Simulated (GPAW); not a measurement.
Consider Cu2GeS3 (Cc).

```xyz
12
Lattice="3.2089 -5.6015 0.0000 3.2089 5.6015 0.0000 -2.1043 0.0000 6.0862" Properties=species:S:1:pos:R:3 pbc="T T T"
Ge    3.2847   -0.9795    2.3079
Ge    2.2326    0.9795    5.3510
Cu    3.2267    2.7789    2.1925
Cu   -0.0158    0.9522    2.1912
Cu    2.1745   -2.7789    5.2356
Cu   -1.0680   -0.9522    5.2343
S     2.1427    0.9216    3.0038
S     1.0906   -0.9216    6.0470
S     1.1381   -4.6556    5.9936
S     2.1903    4.6556    2.9504
S     1.1149    2.7686    6.0084
S     2.1671   -2.7686    2.9653
```

Absorber: atom 7, with 1 Cu at 2.30 Å, 1 Cu at 2.31 Å, 1 Ge at 2.32 Å and 1 Ge at 2.35 Å (tetrahedral, site symmetry 1). Method: GPAW, LDA, excited-electron core hole (neutral cell), 12-atom cell with 6.4 Å between holes, 4×4×4 k points, dipole transitions, Gaussian full width 0.9 eV up to 4 eV, rising linearly to 3.5 eV at 25 eV.

**Question.** Predict the near-edge structure at the S K edge.

Main maxima up to 24 eV above the zero (height): 0.3 eV (2.18), 2.7 eV (1.49), 4.4 eV (1.53) and 15.4 eV (1.01). A K edge sees empty p states on the absorber. The total-energy difference is 2474.85 eV. One term is added: -16.82 eV, since the hole is spin-paired here and a spin-polarised one costs that much less in the free atom (computed apart). The photon energy is then 2458.03 eV. The functional leaves an error in such absolute values: in the free atom LDA prices this hole 9.1 eV below PBE (computed apart), and PBE is itself good to a few eV.

The S K spectrum (energy from the lowest empty level; intensity scaled to a mean of 1 over the first 20 eV; polarised curves are means over the symmetry-equivalent atoms):

```csv
E (eV),isotropic,ε ∥ x,ε ∥ y,ε ∥ z
-2.00,0.00,0.00,0.00,0.00
-1.25,0.00,0.00,0.00,0.00
-0.50,0.36,0.18,0.32,0.59
0.25,2.15,1.02,1.97,3.47
1.00,0.68,0.33,0.69,1.02
1.75,0.68,0.63,0.77,0.65
2.50,1.43,1.01,1.41,1.88
3.25,1.31,1.21,1.28,1.44
4.00,1.43,1.45,1.53,1.32
4.75,1.49,1.77,1.56,1.15
5.50,1.30,1.50,1.39,1.01
6.25,1.25,1.51,1.17,1.08
7.00,1.17,1.42,1.12,0.98
7.75,1.00,1.15,0.94,0.90
8.50,0.92,1.07,0.86,0.85
9.25,0.85,0.94,0.88,0.72
10.00,0.72,0.73,0.81,0.63
10.75,0.60,0.56,0.63,0.60
11.50,0.59,0.56,0.57,0.64
12.25,0.68,0.67,0.65,0.72
13.00,0.83,0.85,0.82,0.82
13.75,0.95,0.98,0.96,0.92
14.50,1.00,1.03,1.02,0.96
15.25,1.01,1.05,1.02,0.96
16.00,1.00,1.05,1.01,0.95
16.75,0.96,1.01,0.96,0.91
17.50,0.88,0.94,0.88,0.83
18.25,0.81,0.85,0.81,0.76
19.00,0.75,0.76,0.76,0.73
19.75,0.72,0.70,0.72,0.73
20.50,0.70,0.67,0.69,0.74
21.25,0.69,0.66,0.67,0.75
22.00,0.70,0.66,0.68,0.76
22.75,0.72,0.67,0.72,0.77
23.50,0.74,0.67,0.75,0.78
24.25,0.74,0.67,0.77,0.78
25.00,0.74,0.67,0.76,0.78
25.75,0.74,0.70,0.76,0.78
26.50,0.78,0.76,0.78,0.80
27.25,0.85,0.85,0.83,0.85
28.00,0.92,0.96,0.90,0.90
28.75,0.99,1.06,0.97,0.93
29.50,1.02,1.12,1.02,0.94
30.25,1.02,1.13,1.02,0.91
```

The unit cell's mesh shows no gap over 0.35 eV. That is right for a metallic compound; for a small-gap or correlated insulator it would be the fault of the functional or of the assumed magnetic order, and the hole would be screened too well. The crystal has 3 inequivalent S sites and not all are shown here, while a measurement adds them all. The holes are only 6.4 Å apart, so the shape is probably not converged with cell size; no larger cell was run here. The mesh is coarse (0.29 Å⁻¹ between points), so small maxima may be mesh ripples. The structure is a computed Materials Project entry and may be a hypothetical form.

Run times and hardware (GPAW, LDA, Cu2GeS3, 12 atoms, k-mesh 3×3×3, cutoff 430 eV), all on 4 MPI ranks of Arm Neoverse V2, shared host:

| run | spectrum's k-mesh | empty bands | core hole | wall time |
| --- | --- | --- | --- | --- |
| SCF | – | – | – | 24 s |
| core-level spectrum | 4×4×4 | 133 | XCH | 3 min |

[Banner, clock and machine lines of the logs are left out without a mark of their own.]

[Logs are printed without paths, hosts, clocks, repeated set-up lines and the standing remarks that a program may print on its own settings, such as how far it seeks lower states.]

[Hosts, paths, dates, database ids (printed as entryN), source tags and the programs' standing remarks are cut or masked in the printed files.]

[Lists of maxima count a maximum above −3 eV only where it reaches 4 % of the highest in the window and stands out from its surroundings by 2 % of it (1.5 % where it reaches 55 %); shoulders and weaker maxima are passed over, and of the rest the first, up to two pre-edge ones and the few strongest are named.]
